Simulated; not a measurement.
# Charge state −2 of Sb_F in MgF2 (P4_2/mnm)

How does the lattice of MgF2 (P4_2/mnm) respond to Sb_F at charge −2, and which states lie at the filling edge? The model is a cell of 72 host atoms with 1 F taken out and 1 Sb put in.

Calculated with an electronic-structure code; plane-wave PAW DFT, PBEsol; relaxation and single points of a defect supercell at fixed charge in a uniform background.

### 1. Set-up

The cell holds 72 atoms: 24 Mg, 47 F and 1 Sb. Its edges and angles: a = 9.279 Å, b = 9.279 Å, c = 9.191 Å, α = 90.0°, β = 90.0°, γ = 90.0°. It derives from MgF2 (space group P4_2/mnm). Nearest the centre at fractional (0.402, 0.598, 0.500): Sb28 at 0.00 Å, Mg25 at 1.99 Å, Mg62 at 2.00 Å, Mg68 at 2.00 Å, F48 at 2.58 Å, F35 at 2.82 Å, F9 at 2.82 Å, F29 at 2.82 Å. The cell carries charge −2.

Coordinates:

```xyz
72
Lattice="9.2787 0.0000 0.0000 0.0000 9.2787 0.0000 0.0000 0.0000 9.1909" Properties=species:S:1:pos:R:3 pbc="T T T"
Mg    2.3197    2.3197    1.5318
Mg    0.0000    0.0000    0.0000
F     3.2315    3.2315    0.0000
F     3.7276    0.9118    1.5318
F     1.4079    1.4079    0.0000
F     0.9118    3.7276    1.5318
Mg    2.3197    2.3197    4.5955
Mg    0.0000    0.0000    3.0636
F     3.2315    3.2315    3.0636
F     3.7276    0.9118    4.5955
F     1.4079    1.4079    3.0636
F     0.9118    3.7276    4.5955
Mg    2.3197    2.3197    7.6591
Mg    0.0000    0.0000    6.1273
F     3.2315    3.2315    6.1273
F     3.7276    0.9118    7.6591
F     1.4079    1.4079    6.1273
F     0.9118    3.7276    7.6591
Mg    2.3197    6.9591    1.5318
Mg    0.0000    4.6394    0.0000
F     3.2315    7.8709    0.0000
F     3.7276    5.5512    1.5318
F     1.4079    6.0472    0.0000
F     0.9118    8.3669    1.5318
Mg    2.3197    6.9591    4.5955
Mg    0.0000    4.6394    3.0636
F     3.2315    7.8709    3.0636
Sb    3.7276    5.5512    4.5955
F     1.4079    6.0472    3.0636
F     0.9118    8.3669    4.5955
Mg    2.3197    6.9591    7.6591
Mg    0.0000    4.6394    6.1273
F     3.2315    7.8709    6.1273
F     3.7276    5.5512    7.6591
F     1.4079    6.0472    6.1273
F     0.9118    8.3669    7.6591
Mg    6.9591    2.3197    1.5318
Mg    4.6394    0.0000    0.0000
F     7.8709    3.2315    0.0000
F     8.3669    0.9118    1.5318
F     6.0472    1.4079    0.0000
F     5.5512    3.7276    1.5318
Mg    6.9591    2.3197    4.5955
Mg    4.6394    0.0000    3.0636
F     7.8709    3.2315    3.0636
F     8.3669    0.9118    4.5955
F     6.0472    1.4079    3.0636
F     5.5512    3.7276    4.5955
Mg    6.9591    2.3197    7.6591
Mg    4.6394    0.0000    6.1273
F     7.8709    3.2315    6.1273
F     8.3669    0.9118    7.6591
F     6.0472    1.4079    6.1273
F     5.5512    3.7276    7.6591
Mg    6.9591    6.9591    1.5318
Mg    4.6394    4.6394    0.0000
F     7.8709    7.8709    0.0000
F     8.3669    5.5512    1.5318
F     6.0472    6.0472    0.0000
F     5.5512    8.3669    1.5318
Mg    6.9591    6.9591    4.5955
Mg    4.6394    4.6394    3.0636
F     7.8709    7.8709    3.0636
F     8.3669    5.5512    4.5955
F     6.0472    6.0472    3.0636
F     5.5512    8.3669    4.5955
Mg    6.9591    6.9591    7.6591
Mg    4.6394    4.6394    6.1273
F     7.8709    7.8709    6.1273
F     8.3669    5.5512    7.6591
F     6.0472    6.0472    6.1273
F     5.5512    8.3669    7.6591
```

Screening for the image-charge correction: ε∞ = (2.03, 2.03, 2.06), ε0 = (5.73, 5.73, 4.84), from a response run on this crystal (DFPT, PBEsol) at that run's own cell.

The cell's shortest repeat is 9.2 Å.

### 2. Relaxing the atoms, PBEsol

Each atom starts 0.05 Å or so off its site in a random direction: a symmetric start keeps its symmetry, and would miss off-centre moves and Jahn–Teller distortions. Forces are taken at one point at (¼, ¼, ¼). The cell holds 2 electrons more than the neutral one, with a uniform background that keeps it neutral on the whole.

Input file qm2.relax/input.yaml:

```yaml
crystal:
  lattice:
    - [4.63936861, 0.0, 0.0]
    - [0.0, 4.63936861, 0.0]
    - [0.0, 0.0, 3.06364118]
  atoms:
    - { symbol: Mg, position: [0.5, 0.5, 0.5] }
    - { symbol: Mg, position: [0.0, 0.0, 0.0] }
    - { symbol: F, position: [0.69653738, 0.69653738, 0.0] }
    - { symbol: F, position: [0.80346262, 0.19653738, 0.5] }
    - { symbol: F, position: [0.30346262, 0.30346262, 0.0] }
    - { symbol: F, position: [0.19653738, 0.80346262, 0.5] }
  supercell: [2, 2, 3]
  defects: [{ substitution: { at: 27, symbol: Sb } }]
total_charge: -2
basis:
  ecutwfc: 420
  xc_grid: 2
hamiltonian:
  xc: pbesol
  pseudopotentials: { kind: paw, paw: { folder: soft_1 }, xc_functional: pbe }
kpoints:
  mp_grid: { grid: [1, 1, 1], shift: [0.25, 0.25, 0.25] }
scf:
  occupations: { method: fixed }
  max_iter: 100
output:
  forces: true
  charged_corrections: { epsilon: [2.03, 2.03, 2.06], static_epsilon: [5.73, 5.73, 4.84] }
relax:
  f_tol: 0.02
  max_steps: 80
  random_displacement: { amplitude: 0.05, seed: 7304 }
checkpoint:
  write: "../qm2.relax.run"
  compress: false
  write_wavefunctions: true
  write_every: 100000
```

The run is started by

```bash
dft run input.yaml --threads 4 --pin off --max-ram 15073MiB --backend cpu --events-out ev --progress --plain --runs-dir out
```

Numbers of over 12 decimals in the logs are rounded to 6 here.

The log of the run:

```text
[... repeated set-up lines and file paths are left out, and long positions are rounded to six places ...]
Engine: dft, x86_64-unknown-linux-gnu
Pseudopotentials: kind: paw
Pseudopotential: Mg, paw, valence charge 10, recommended cutoff 420 eV (normal), soft_1/Mg.paw
Pseudopotential: F, paw, valence charge 7, recommended cutoff 420 eV (normal), soft_1/F.paw
Pseudopotential: Sb, paw, valence charge 15, recommended cutoff 420 eV (normal), soft_1/Sb.paw
Functional definition: PBEsol
  exchange = pbesol_x
  correlation = pbesol_c
Crystal: 72 atoms, lattice volume = 791.292 Å³
Basis set: ecut = 420 eV, 15483 PW (Γ), exchange–correlation on 128×128×128 points (8 copies of the dense FFT grid, shifted against one another)
Bands: 365, of which v1, the nominal top of the filled ones, is band 293 counted from 1 (292 counted from 0)
Symmetry: 1 space group operations
k-points: 1
Non-local potential: Mg, projectors of the file, l = 0: 3, l = 1: 2, l = 2: 1
Non-local potential: F, projectors of the file, l = 0: 2, l = 1: 2, l = 2: 1
Non-local potential: Sb, projectors of the file, l = 0: 2, l = 1: 2, l = 2: 2, l = 3: 1
PAW form: soft (Blöchl's): semilocal exchange-correlation on the pseudo side does not see the compensation charge
PAW frozen core: Mg, regenerated for the run's functional, and the local potential with it (the file was generated under x = pbe(κ = 0.804, μ = 0.219515), c = pbe(β = 0.066725))
PAW frozen core: F, regenerated for the run's functional, and the local potential with it (the file was generated under x = pbe(κ = 0.804, μ = 0.219515), c = pbe(β = 0.066725))
PAW frozen core: Sb, regenerated for the run's functional, and the local potential with it (the file was generated under x = pbe(κ = 0.804, μ = 0.219515), c = pbe(β = 0.066725))
PAW one-centre angular grid: Mg, 110 points (default); XC on 64 Gauss nodes
PAW one-centre angular grid: F, 110 points (default); XC on 64 Gauss nodes
PAW one-centre angular grid: Sb, 590 points (default); XC on 64 Gauss nodes
Initial density: superposition of atomic densities (chi_scale 0.1, normalization cell, long waves 19 % of neutral atoms scaled as one to the charged cell's electrons (reshape's long-wave potential 1.19 eV rms, cloud 1.98 Å wide))
Initial wavefunctions: pseudopotential atomic-orbital guess
Functional: x = pbesol(κ = 0.804, μ = 0.123457), c = pbesol(β = 0.046)
SCF iter   1: F=—  HF=-90059.196918 eV  |F-HF|=—  |Δ(HF+E_count)|=         —  Δρ=1.32e-1  dr2=1.56e2  ethr=3.10e-3  ⟨swp⟩=6.0  Hψ=1373  notcnv=0  defer=68
preconditioner: auto → Resta (q_TF=auto, 2.595 Å⁻¹)  ε∞=3.1  [insulator: Δε(μ)=4.682 eV  Ē_g=17.764 eV  n_scr=250 (ndim 8)  ℏωp=25.9 eV  f_vac=0.004  ε∞_Penn≈3.1]
SCF iter   2: F=—  HF=-90012.928664 eV  |F-HF|=—  |Δ(HF+E_count)|=    4.63e1  Δρ=5.02e-2  dr2=3.25e1  ethr=3.10e-3  ⟨swp⟩=4.0  Hψ=698  notcnv=0  defer=68
SCF iter   3: F=—  HF=-90003.697327 eV  |F-HF|=—  |Δ(HF+E_count)|=    9.23e0  Δρ=2.06e-2  dr2=5.76e0  ethr=3.10e-3  ⟨swp⟩=3.0  Hψ=603  notcnv=0  defer=69
SCF iter   4: F=—  HF=-90002.393272 eV  |F-HF|=—  |Δ(HF+E_count)|=    1.30e0  Δρ=9.35e-3  dr2=2.69e0  ethr=9.82e-4  ⟨swp⟩=3.0  Hψ=603  notcnv=0  defer=70
SCF iter   5: F=—  HF=-90002.276262 eV  |F-HF|=—  |Δ(HF+E_count)|=   1.17e-1  Δρ=5.01e-3  dr2=7.04e-1  ethr=4.59e-4  ⟨swp⟩=2.0  Hψ=398  notcnv=0  defer=69
SCF iter   6: F=—  HF=-90002.201999 eV  |F-HF|=—  |Δ(HF+E_count)|=   7.43e-2  Δρ=3.02e-3  dr2=3.27e-1  ethr=1.20e-4  ⟨swp⟩=2.0  Hψ=590  notcnv=0  defer=70
SCF iter   7: F=—  HF=-90002.158916 eV  |F-HF|=—  |Δ(HF+E_count)|=   4.31e-2  Δρ=1.78e-3  dr2=1.23e-1  ethr=5.58e-5  ⟨swp⟩=3.0  Hψ=303  notcnv=0  defer=70
SCF iter   8: F=—  HF=-90002.140300 eV  |F-HF|=—  |Δ(HF+E_count)|=   1.86e-2  Δρ=6.65e-4  dr2=2.14e-2  ethr=2.11e-5  ⟨swp⟩=3.0  Hψ=305  notcnv=0  defer=70
SCF iter   9: F=—  HF=-90002.136956 eV  |F-HF|=—  |Δ(HF+E_count)|=   3.34e-3  Δρ=8.86e-5  dr2=8.62e-5  ethr=3.65e-6  ⟨swp⟩=2.0  Hψ=396  notcnv=0  defer=70
SCF iter  10: F=—  HF=-90002.138998 eV  |F-HF|=—  |Δ(HF+E_count)|=   2.04e-3  Δρ=7.18e-5  dr2=5.87e-5  ethr=1.47e-8  ⟨swp⟩=3.0  Hψ=563  notcnv=0  defer=70
SCF iter  11: F=-90002.138984 eV  HF=-90002.138988 eV  |F-HF|=3.13e-6  |Δ(HF+E_count)|=   1.02e-5  Δρ=2.01e-5  dr2=4.39e-6  ethr=1.71e-9  ⟨swp⟩=3.0  Hψ=1309  notcnv=0
SCF 1 converged in 11 iterations: F = -90002.138984 eV  dr2 = 4.39e-6
  greatest PAW one-centre occupation: 1.001 electrons in one spin orbital (limit 2), on the Mg atom at site 24 (counted from 0), in its partial waves of l = 1
relax step   1: F+E_penalty+E_count = -90002.13898445 eV  Δ(F+E_penalty+E_count) = +0.000e0 eV  max|allowed force component| = 1.037e1 eV/Å  Δτ_max = 0.0000 Å  (11 SCF iters, dr2 threshold 1.00e-5 eV, accepted)
[... the SCF cycles and remarks between the steps are left out from here to the last step ...]
relax step   2: F+E_penalty+E_count = -90007.59631809 eV  Δ(F+E_penalty+E_count) = -5.457e0 eV  max|allowed force component| = 4.903e0 eV/Å  Δτ_max = 0.1962 Å  (8 SCF iters, dr2 threshold 1.00e-4 eV, accepted)
relax step   3: F+E_penalty+E_count = -90011.34746376 eV  Δ(F+E_penalty+E_count) = -3.751e0 eV  max|allowed force component| = 1.187e0 eV/Å  Δτ_max = 0.1948 Å  (6 SCF iters, dr2 threshold 1.00e-4 eV, accepted)
relax step   4: F+E_penalty+E_count = -90012.95390513 eV  Δ(F+E_penalty+E_count) = -1.606e0 eV  max|allowed force component| = 4.442e-1 eV/Å  Δτ_max = 0.1959 Å  (6 SCF iters, dr2 threshold 8.81e-5 eV, accepted)
relax step   5: F+E_penalty+E_count = -90013.41709009 eV  Δ(F+E_penalty+E_count) = -4.632e-1 eV  max|allowed force component| = 3.898e-1 eV/Å  Δτ_max = 0.2000 Å  (6 SCF iters, dr2 threshold 1.23e-5 eV, accepted)
relax step   6: F+E_penalty+E_count = -90013.68534869 eV  Δ(F+E_penalty+E_count) = -2.683e-1 eV  max|allowed force component| = 3.288e-1 eV/Å  Δτ_max = 0.1981 Å  (6 SCF iters, dr2 threshold 2.13e-5 eV, accepted)
relax step   7: F+E_penalty+E_count = -90013.93470844 eV  Δ(F+E_penalty+E_count) = -2.494e-1 eV  max|allowed force component| = 3.660e-1 eV/Å  Δτ_max = 0.2000 Å  (6 SCF iters, dr2 threshold 7.69e-5 eV, accepted)
relax step   8: F+E_penalty+E_count = -90014.21612054 eV  Δ(F+E_penalty+E_count) = -2.814e-1 eV  max|allowed force component| = 3.452e-1 eV/Å  Δτ_max = 0.1977 Å  (6 SCF iters, dr2 threshold 9.53e-5 eV, accepted)
relax step   9: F+E_penalty+E_count = -90014.49846463 eV  Δ(F+E_penalty+E_count) = -2.823e-1 eV  max|allowed force component| = 2.391e-1 eV/Å  Δτ_max = 0.2000 Å  (6 SCF iters, dr2 threshold 1.00e-4 eV, accepted)
relax step  10: F+E_penalty+E_count = -90014.60917521 eV  Δ(F+E_penalty+E_count) = -1.107e-1 eV  max|allowed force component| = 2.066e-1 eV/Å  Δτ_max = 0.2000 Å  (6 SCF iters, dr2 threshold 2.74e-5 eV, accepted)
relax step  11: F+E_penalty+E_count = -90014.63026924 eV  Δ(F+E_penalty+E_count) = -2.109e-2 eV  max|allowed force component| = 1.167e-1 eV/Å  Δτ_max = 0.2000 Å  (6 SCF iters, dr2 threshold 2.05e-5 eV, accepted)
relax step  12: F+E_penalty+E_count = -90014.63250397 eV  Δ(F+E_penalty+E_count) = -2.235e-3 eV  max|allowed force component| = 3.021e-1 eV/Å  Δτ_max = 0.1927 Å  (7 SCF iters, dr2 threshold 4.35e-6 eV, accepted)
relax step  13: F+E_penalty+E_count = -90014.71343064 eV  Δ(F+E_penalty+E_count) = -8.093e-2 eV  max|allowed force component| = 9.171e-2 eV/Å  Δτ_max = 0.1610 Å  (6 SCF iters, dr2 threshold 2.91e-5 eV, accepted)
relax step  14: F+E_penalty+E_count = -90014.69756663 eV  Δ(F+E_penalty+E_count) = +1.586e-2 eV  max|allowed force component| = 2.445e-1 eV/Å  Δτ_max = 0.1016 Å  (8 SCF iters, dr2 threshold 7.75e-7 eV, rejected (line search))
SCF iter   1: F=—  HF=-90014.770748 eV  |F-HF|=—  |Δ(HF+E_count)|=         —  Δρ=5.12e-3  dr2=2.07e-1  ethr=3.01e-4  ⟨swp⟩=5.0  Hψ=789  notcnv=0  defer=70
SCF iter   2: F=—  HF=-90014.724111 eV  |F-HF|=—  |Δ(HF+E_count)|=   4.66e-2  Δρ=2.39e-3  dr2=2.91e-2  ethr=3.54e-5  ⟨swp⟩=3.0  Hψ=616  notcnv=0  defer=70
SCF iter   3: F=—  HF=-90014.719696 eV  |F-HF|=—  |Δ(HF+E_count)|=   4.41e-3  Δρ=6.04e-4  dr2=1.73e-3  ethr=4.97e-6  ⟨swp⟩=3.0  Hψ=578  notcnv=0  defer=70
SCF iter   4: F=—  HF=-90014.719869 eV  |F-HF|=—  |Δ(HF+E_count)|=   1.73e-4  Δρ=3.25e-4  dr2=4.40e-4  ethr=2.95e-7  ⟨swp⟩=2.0  Hψ=577  notcnv=0  defer=70
SCF iter   5: F=—  HF=-90014.719787 eV  |F-HF|=—  |Δ(HF+E_count)|=   8.27e-5  Δρ=5.26e-5  dr2=1.32e-5  ethr=7.51e-8  ⟨swp⟩=2.0  Hψ=489  notcnv=0  defer=68
SCF iter   6: F=—  HF=-90014.721356 eV  |F-HF|=—  |Δ(HF+E_count)|=   1.57e-3  Δρ=1.59e-5  dr2=1.25e-6  ethr=2.26e-9  ⟨swp⟩=2.0  Hψ=643  notcnv=0  defer=68
SCF iter   7: F=—  HF=-90014.721356 eV  |F-HF|=—  |Δ(HF+E_count)|=   3.57e-8  Δρ=9.28e-6  dr2=3.88e-7  ethr=2.13e-10  ⟨swp⟩=2.0  Hψ=494  notcnv=0  defer=68
SCF iter   8: F=-90014.721356 eV  HF=-90014.721356 eV  |F-HF|=2.12e-9  |Δ(HF+E_count)|=   6.94e-8  Δρ=1.26e-6  dr2=1.24e-8  ethr=1.71e-11  ⟨swp⟩=3.0  Hψ=1159  notcnv=0
SCF 15 converged in 8 iterations: F = -90014.721356 eV  dr2 = 1.24e-8
relax step  15: F+E_penalty+E_count = -90014.72135640 eV  Δ(F+E_penalty+E_count) = -7.926e-3 eV  max|allowed force component| = 1.410e-2 eV/Å  Δτ_max = 0.0298 Å  (8 SCF iters, accepted)
NSCF: frozen V_eff on 1 k-points
the band table was solved once a step of the walk had ended and its energy, with any forces and stress, was formed, with the checks that follow a solve (1453 applications of the Hamiltonian). They found nothing against the state; [...]
SCF converged after 8 iterations
Free energy (F): -90014.721356 eV
Harris-Foulkes:  -90014.721356 eV  (|F-HF|=2.12e-9)
Internal energy: -90014.721356 eV  (E = F + TS)
E sigma→0 (E₀):  -90014.721356 eV
Fermi energy:    7.497757 eV
--- Per-component energies (eV) ---
  E_band       = -9806.890823
  E_kinetic    = 11253.489978
  E_local      = -66493.199990  (includes V_loc(G=0)·N_el)
  E_nonlocal   = 9202.232621
  E_hartree    = 23309.780641
  E_xc         = -4351.334963
  E_vxc        = -5585.502888  (∫ρ·V_xc dr)
  E_paw        = -20749.905037  (= ΣΔE_a)
  E_vpaw       = -4803.499859  (= ΣTr[D̂ρ^β])
  E_aug_tail   = 0.029086  (compensation charges beyond the density's cutoff)
  E_ewald      = -42189.553048
  E_core_change = 3.739356  (= ΣΔE_core)
  E_smearing   = -0.000000  (= −TS)
  E_closure    = -0.000000  (closes the sum)
  E_deformation_potential = -26.582733  (in the stress; not in F)
  Σ components = -90014.721356   (vs F -90014.721356, Δ=0.00e0)
--- Forces (eV/Å), atoms counted from 1 ---
  atom   1  Mg     0.00207013     0.00213735    -0.00172674
  atom   2  Mg    -0.01318127     0.01082358     0.00028824
  [... 12 atoms left out ...]
  atom  15  F     -0.00116695    -0.00251129    -0.00120692
  [... 9 atoms left out ...]
  atom  25  Mg    -0.00300863    -0.00342523     0.00029634
  [... 2 atoms left out ...]
  atom  28  Sb    -0.01199285     0.00874871     0.00164681
  atom  29  F     -0.00078252     0.00106747    -0.00382115
  [... 3 atoms left out ...]
  atom  33  F      0.00185861     0.00187807     0.00427588
  [... 1 atom left out ...]
  atom  35  F      0.00027618     0.00203313     0.00432993
  [... 12 atoms left out ...]
  atom  48  F     -0.00240708     0.00353357    -0.00064922
  [... 13 atoms left out ...]
  atom  62  Mg     0.00782813    -0.00533224     0.00134378
  [... 5 atoms left out ...]
  atom  68  Mg     0.00716522    -0.00681923     0.00193326
  [... 2 atoms left out ...]
  atom  71  F     -0.00652397     0.00188139    -0.00323377
  [... 1 atom left out ...]
  max |Σ_I F_I| component: 1.97e-4 eV/Å
--- Charged-cell corrections in eV (Makov–Payne, q = -2.000 e, ε = [5.730, 5.730, 4.840]) ---
  F (periodic)     = -90014.721356  (uncorrected; the corrections below are reported, never added to it)
  E_corr1          = +1.627891  (monopole, q²α_M/2ε̄L, of the cell on which ε is isotropic)
  F Makov-Payne    = -90013.093466  (F + E_corr1; no measured alignment; for a localised charge, not one spread in a band: unchecked)
  no potential alignment in this run, which stands beside a crystal: run the host's input off dft write-host-input, and read the two finished runs by dft place-levels (neither reads a slab, a wire or a sheet, whose cell leaves a vacuum)
--- Band table (eV) ---
  k-point 0: bands = ["-68.3447", "-68.3437", "-68.1455", "-68.1443", [... 357 left out ...] "18.1300", "18.1750", "18.1963", "18.2845"]
--- Relaxed structure (15 steps of the walk, 14 accepted, 0 SCFs on fresh bases) ---
  F+E_penalty+E_count = -90014.72135640 eV   max|allowed force component| = 1.410e-2 eV/Å
  atoms:
    - { symbol: Mg, position: [0.255412, 0.242922, 0.166276] }
    - { symbol: Mg, position: [-0.005326, -0.002919, -0.000460] }
    [... 12 atoms left out ...]
    - { symbol: F, position: [0.347388, 0.349846, 0.668688] }
    [... 9 atoms left out ...]
    - { symbol: Mg, position: [0.152802, 0.706164, 0.499708] }
    [... 2 atoms left out ...]
    - { symbol: Sb, position: [0.430325, 0.715342, 0.499027] }
    - { symbol: F, position: [0.130770, 0.641421, 0.303063] }
    [... 3 atoms left out ...]
    - { symbol: F, position: [0.307134, 0.918593, 0.719821] }
    [... 1 atom left out ...]
    - { symbol: F, position: [0.130954, 0.641241, 0.696255] }
    [... 12 atoms left out ...]
    - { symbol: F, position: [0.594972, 0.380364, 0.499548] }
    [... 13 atoms left out ...]
    - { symbol: Mg, position: [0.511649, 0.495409, 0.329835] }
    [... 5 atoms left out ...]
    - { symbol: Mg, position: [0.511367, 0.495715, 0.668942] }
    [... 2 atoms left out ...]
    - { symbol: F, position: [0.700553, 0.614119, 0.674387] }
    [... 1 atom left out ...]
```

Elapsed: 2.4 min, on 4 threads of Intel Xeon Platinum 8175M at 2.50GHz (Skylake/Cascade Lake), shared host; peak memory 1.9 GiB; 9 min of CPU time.

Step by step:

```csv
step,energy less that of the first step (eV),largest force component (eV/Å)
1,0.0000,10.3722
2,-5.4573,4.9033
3,-9.2085,1.1874
4,-10.8149,0.4442
5,-11.2781,0.3898
6,-11.5464,0.3288
7,-11.7957,0.3660
8,-12.0771,0.3452
9,-12.3595,0.2391
10,-12.4702,0.2066
11,-12.4913,0.1167
12,-12.4935,0.3021
13,-12.5744,0.0917
14,-12.5586,0.2445
15,-12.5824,0.0141
```

Relaxation step 14 was tried and not accepted.

The atoms that moved most (Å, from the sites as typed, ahead of the random displacement, the mean shift of all atoms taken out):

```csv
atom,dx,dy,dz,length
Sb28,0.264,1.093,-0.005,1.125
Mg25,-0.903,-0.400,0.002,0.987
F27,-0.387,0.666,-0.494,0.915
F33,-0.383,0.660,0.493,0.908
F66,0.449,0.505,0.001,0.676
F65,0.456,-0.345,-0.075,0.577
F71,0.452,-0.342,0.075,0.572
F35,-0.194,-0.090,0.276,0.349
```

The largest force component ends at 0.0141 eV/Å, within the tolerance of 0.02 eV/Å. The energy fell by 12.58 eV, counted from the randomly displaced start.

Neighbours of Sb28 at the end:

```csv
atom,distance (Å)
Mg25,2.576
Mg62,2.674
Mg68,2.675
Mg61,2.858
F33,2.997
F27,2.997
F66,2.999
Mg44,3.021
Mg50,3.026
```

(Continued in part 2 of 2.)

[Logs are printed without paths, hosts, clocks, repeated set-up lines and the standing remarks that a program may print on its own settings, such as how far it seeks lower states.]

[Hosts, paths, dates, database ids (printed as entryN), source tags and the programs' standing remarks are cut or masked in the printed files.]

[A defect's name tells the site on which it was built; relaxed atoms can leave that site.]

[For some hosts the program warned that the k-mesh of the response run may be too coarse for force constants and the static dielectric constant; such warnings are not shown here.]
